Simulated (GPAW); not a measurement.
**Li K ELNES/XANES of Li2O (Fm-3m) from DFT**

Aim: the dependence of the Li K near-edge features of Li2O (Fm-3m) on volume.

Main program and level: GPAW 26.7.0; X-ray absorption from dipole matrix elements to empty bands, plane-wave PAW PBE.

## 1. The starting structure

The structure is cubic, space group Fm-3m (No. 225). Conventional cell: a = 4.610 Å, b = 4.610 Å, c = 4.610 Å, α = 90.00°, β = 90.00°, γ = 90.00°. Nearest to O lie 8 Li at 2.00 Å. Nearest to Li lie 4 O at 2.00 Å. Farther neighbours and most contacts between anions are not listed.

## 2. The field without a hole

The ground state comes first: it tells whether the system has a gap, which decides how the excited electron is treated.

File scf.py:

```python
import numpy as np
from ase import Atoms
from ase.parallel import parprint, paropen
from gpaw import GPAW, PW, FermiDirac, Mixer, MixerDif, setup_paths
from gpaw.test import gen
setup_paths.insert(0, '.')
gen('Li', name='nch1s', xcname='PBE', corehole=(1, 0, 0), write_xml=True)
from gpaw.mpi import world
world.barrier()

atoms = Atoms('OLi2',
    cell=[[0, 2.305, 2.305],
     [2.305, 0, 2.305],
     [2.305, 2.305, 0]],
    scaled_positions=[[0, 0, 0],
     [0.75, 0.75, 0.75],
     [0.25, 0.25, 0.25]],
    pbc=True)
atoms.calc = calc = GPAW(legacy_gpaw=True, mode=PW(500), xc='PBE', setups={1: 'nch1s'},
    kpts={'size': (9, 9, 9), 'gamma': True}, occupations=FermiDirac(0.05),
    charge=0, mixer=Mixer(0.1, 5, 50), maxiter=150,
    convergence={'density': 0.0001}, txt='scf.txt')
energy = atoms.get_potential_energy() + calc.get_reference_energy()
ef = calc.get_fermi_level()
out = dict(energy=energy, fermi=ef, forces=atoms.get_forces().tolist())
parprint(f'all-electron energy {energy:.4f} eV, Fermi level {ef:.4f} eV')
ev = np.array([[calc.get_eigenvalues(k, s) for k in range(len(calc.get_ibz_k_points()))] for s in range(calc.get_number_of_spins())])
out['homo'], out['lumo'], out['counts'] = ev[ev < ef].max(), ev[ev > ef].min(), sorted(set((ev < ef).sum((0, 2)).tolist()))
out['filled'] = (ev[:, 0] < ef).sum(1).tolist()
import json
with paropen('out.json', 'w') as f:
    json.dump(out, f)
```

On the command line:

```bash
$ OMP_NUM_THREADS=1 mpirun -n 2 gpaw python scf.py
```

Numbers of over 12 decimals in the logs are rounded to 6 here.

The program printed:

```text
Input parameters:
  convergence: {density: 0.0001}
  kpts: {gamma: True,
         size: (9, 9, 9)}
  maxiter: 150
  mixer: {backend: pulay,
          beta: 0.1,
          method: separate,
          nmaxold: 5,
          weight: 50}
  mode: {ecut: 500.0,
         name: pw}
  occupations: {fixmagmom: False,
                name: fermi-dirac,
                width: 0.05}
  setups: {1: nch1s}
  xc: PBE

Initialize ...

[... PAW data sets ...]

Reference energy: -2446.427965  # eV

Spin-paired calculation

[... convergence settings ...]
Symmetries present (total): 24
  [... symmetry matrices ...]

729 k-points: 9 x 9 x 9 Monkhorst-Pack grid
35 k-points in the irreducible part of the Brillouin zone
       k-points in crystal coordinates                weights
   0:     0.00000000    0.00000000    0.00000000          1/729
   1:     0.11111111    0.11111111    0.00000000          6/729
   2:     0.11111111    0.11111111    0.11111111          8/729
   3:     0.22222222    0.11111111    0.11111111         12/729
   4:     0.22222222    0.22222222    0.00000000          6/729
   5:     0.22222222    0.22222222    0.11111111         24/729
   6:     0.22222222    0.22222222    0.22222222          8/729
   7:     0.33333333    0.22222222    0.11111111         24/729
   8:     0.33333333    0.22222222    0.22222222         24/729
   9:     0.33333333    0.33333333   -0.33333333         12/729
          ...
  34:     0.44444444    0.44444444    0.44444444          8/729

Wave functions: Plane wave expansion
  Cutoff energy: 500.000 eV
  Number of coefficients (min, max): 609, 634
  Pulay-stress correction: 0.000000 eV/Ang^3 (de/decut=0.000000)
  Using FFTW library
  Wavefunction extrapolation:
    Improved wavefunction reuse through dual PAW basis

Occupation numbers: Fermi-Dirac:
  width: 0.0500  # eV

Eigensolver
   Davidson(niter=2)

Densities:
  Coarse grid: 18*18*18 grid
  Fine grid: 36*36*36 grid
  Total Charge: 0.000000

Density mixing:
  Method: separate
  Backend: pulay
  Linear mixing parameter: 0.1
  old densities: 5
  Width of damping distribution: 1.1
  Damping of long wavelength oscillations: 50

[... Hamiltonian set-up ...]
Number of atoms: 3
Number of atomic orbitals: 12
Number of bands in calculation: 9
Number of valence electrons: 8
Bands to converge: occupied

... initialized

Initializing position-dependent things.

Density initialized from atomic densities
Creating initial wave functions:
  9 bands from LCAO basis set

                  Li

           Li

       O

Atomic positions and initial magnetic moments

Positions:
   0 O      0.000000    0.000000    0.000000    ( 0.0000,  0.0000,  0.0000)
   1 Li     3.457500    3.457500    3.457500    ( 0.0000,  0.0000,  0.0000)
   2 Li     1.152500    1.152500    1.152500    ( 0.0000,  0.0000,  0.0000)

Unit cell:
           periodic     x           y           z      points  spacing
  1. axis:    yes    0.000000    2.305000    2.305000    18     0.1479
  2. axis:    yes    2.305000    0.000000    2.305000    18     0.1479
  3. axis:    yes    2.305000    2.305000    0.000000    18     0.1479

  Lengths:   3.259762   3.259762   3.259762
  Angles:   60.000000  60.000000  60.000000

Effective grid spacing dv^(1/3) = 0.1613

iter:   1   -14.838197
iter:   2   -14.428935   -1.74  -0.78
iter:   3   -14.050004   -1.78  -0.88
iter:   4   -14.037433   -2.58  -1.11
iter:   5   -14.045256   -2.92  -1.59
iter:   6   -14.044847   -4.26  -2.13
iter:   7   -14.044395c  -4.48  -2.26
iter:   8   -14.044394c  -6.71  -3.58
iter:   9   -14.044394c  -6.92  -3.80
iter:  10   -14.044394c  -7.20  -3.90
iter:  11   -14.044394c  -8.88c -4.53c

Converged after 11 iterations.

Dipole moment: (-0.002273, -0.002273, -0.002273) |e|*Ang

Energy contributions relative to reference atoms: (reference = -2446.427965)

Kinetic:        +14.134618
Potential:      -12.163199
External:        +0.000000
XC:             -16.061196
Entropy (-ST):   -0.000000
Local:           +0.045383
SIC:             +0.000000
--------------------------
Free energy:    -14.044394
Extrapolated:   -14.044394

Showing only first 2 kpts
 Kpt  Band  Eigenvalues  Occupancy
  0     2      1.38043    2.00000
  0     3      1.38043    2.00000
  0     4      6.65266    0.00000
  0     5     13.35180    0.00000

  1     2      1.19497    2.00000
  1     3      1.19505    2.00000
  1     4      7.05404    0.00000
  1     5     13.47218    0.00000

Fermi level: 2.61368

Gap: 5.072 eV
Transition (v -> c):
  (s=0, k=0, n=3, [0.00, 0.00, 0.00]) -> (s=0, k=30, n=4, [0.44, 0.44, 0.00])
Direct/indirect transitions are different
Direct gap: 5.272 eV
Transition at: (s=0, k=0, n=3, [0.00, 0.00, 0.00])

Forces in eV/Ang:
  0 O     0.00000    0.00000    0.00000
  1 Li   -0.00000    0.00000    0.00000
  2 Li   -0.00000   -0.00000    0.00000
Scalar-relativistic atomic PBE calculation for Li (Lithium, Z=3)
Core hole in 1s state (1s occupation: 2.0)
300 radial gridpoints.
|------------------------------------------------|
|------------------------------------------------|
[... the atom generator's iteration count ...]

Energy contributions:
-------------------------
Kinetic:       +7.404214
XC:            -1.787076
Potential:    -13.069454
-------------------------
Total:         -7.452316

state      eigenvalue         ekin         rmax
-----------------------------------------------
1s^2.0 :    -1.905612     3.585908        0.361
2s^1.0 :    -0.105634     0.232398        3.134
2p^0.0 :    -0.040062     0.135543        3.841
-----------------------------------------------
(units: Bohr and Hartree)

Generating PAW setup
Kinetic energy of the core from tauc = 7.172750
Cutoffs:
rc(s)=2.000
rc(p)=2.000
rc(d)=2.000
rc(vbar)=1.800
rc(comp)=2.000
rc(nct)=2.000

Kinetic energy of the core states: 7.171816
Charge: 0.0
Core electrons: 2.0
Valence electrons: 1.0
Pseudo-core charge: 0.160290
Shape function alpha=2.500
Pseudo-electron charge 1.157039
state    eigenvalue         norm
--------------------------------
2s(1) :    -0.105634     0.996748
*s    :     0.894366
2p(0) :    -0.040062     0.995801
*p    :     0.959938
*d    :     0.000000
--------------------------------

Diagonalizing with gridspacing h=0.050

state   all-electron     PAW
-------------------------------
2s:      -0.105634    -0.105613
2p:      -0.040062    -0.039956
*d:                    0.026585
*f:                    0.060870
-------------------------------
all-electron energy -2460.4724 eV, Fermi level 2.6137 eV
```

Wall time 4.7 s (2 MPI ranks of Arm Neoverse V2, shared host); peak memory 0.16 GiB; 8.8 s of CPU time.

The mesh shows a gap of 5.07 eV, so the hole is first treated in a charged cell, without the excited electron.

## 3. Supercell without a hole, the energy reference

The photon energy needs a difference of total energies, so the cell and mesh of the coming hole run are first run without a hole.

Edit scf.py of step 2 so:

```diff
@@ -10,12 +10,27 @@
 
-atoms = Atoms('OLi2',
-    cell=[[0, 2.305, 2.305],
-     [2.305, 0, 2.305],
-     [2.305, 2.305, 0]],
+atoms = Atoms('O6Li12',
+    cell=[[-2.305, -2.305, -4.61],
+     [-2.305, -2.305, 4.61],
+     [-2.305, 4.61, 2.305]],
     scaled_positions=[[0, 0, 0],
-     [0.75, 0.75, 0.75],
-     [0.25, 0.25, 0.25]],
+     [0.66666667, 0, 0.33333333],
+     [0.5, 0.5, 0],
+     [0.33333333, 0, 0.66666667],
+     [0.16666667, 0.5, 0.33333333],
+     [0.83333333, 0.5, 0.66666667],
+     [0.875, 0.625, 0],
+     [0.54166667, 0.625, 0.33333333],
+     [0.375, 0.125, 0],
+     [0.20833333, 0.625, 0.66666667],
+     [0.04166667, 0.125, 0.33333333],
+     [0.70833333, 0.125, 0.66666667],
+     [0.625, 0.875, 0],
+     [0.29166667, 0.875, 0.33333333],
+     [0.125, 0.375, 0],
+     [0.95833333, 0.875, 0.66666667],
+     [0.79166667, 0.375, 0.33333333],
+     [0.45833333, 0.375, 0.66666667]],
     pbc=True)
-atoms.calc = calc = GPAW(legacy_gpaw=True, mode=PW(500), xc='PBE', setups={1: 'nch1s'},
-    kpts={'size': (9, 9, 9), 'gamma': True}, occupations=FermiDirac(0.05),
+atoms.calc = calc = GPAW(legacy_gpaw=True, mode=PW(500), xc='PBE', setups={6: 'nch1s'},
+    kpts={'size': (3, 3, 3), 'gamma': True}, occupations=FermiDirac(0.02),
     charge=0, mixer=Mixer(0.1, 5, 50), maxiter=150,
```

The program printed:

```text
Input parameters:
  convergence: {density: 0.0001}
  kpts: {gamma: True,
         size: (3, 3, 3)}
  maxiter: 150
  mixer: {backend: pulay,
          beta: 0.1,
          method: separate,
          nmaxold: 5,
          weight: 50}
  mode: {ecut: 500.0,
         name: pw}
  occupations: {fixmagmom: False,
                name: fermi-dirac,
                width: 0.02}
  setups: {6: nch1s}
  xc: PBE

Initialize ...

[...]
--------------------------------
2s(1) :    -0.105634     0.996748
*s    :     0.894366
2p(0) :    -0.040062     0.995801
*p    :     0.959938
*d    :     0.000000
--------------------------------

Diagonalizing with gridspacing h=0.050

state   all-electron     PAW
-------------------------------
2s:      -0.105634    -0.105613
2p:      -0.040062    -0.039956
*d:                    0.026585
*f:                    0.060870
-------------------------------
all-electron energy -14762.6176 eV, Fermi level 2.6194 eV
[key lines of the parts left out:]
Converged after 16 iterations.
Dipole moment: (0.001558, 0.001558, 0.001147) |e|*Ang
Free energy:    -84.049890
Fermi level: 2.61935
```

The job ended after 19 s (2 MPI ranks; peak memory 0.27 GiB).

Reference energy: -14762.618 eV with the cores included.

[end of part 1 of 3]

[Banner, clock and machine lines of the logs are left out without a mark of their own.]

[Logs are printed without paths, hosts, clocks, repeated set-up lines and the standing remarks that a program may print on its own settings, such as how far it seeks lower states.]

[Hosts, paths, dates, database ids (printed as entryN), source tags and the programs' standing remarks are cut or masked in the printed files.]

[Lists of maxima count a maximum above −3 eV only where it reaches 4 % of the highest in the window and stands out from its surroundings by 2 % of it (1.5 % where it reaches 55 %); shoulders and weaker maxima are passed over, and of the rest the first, up to two pre-edge ones and the few strongest are named.]
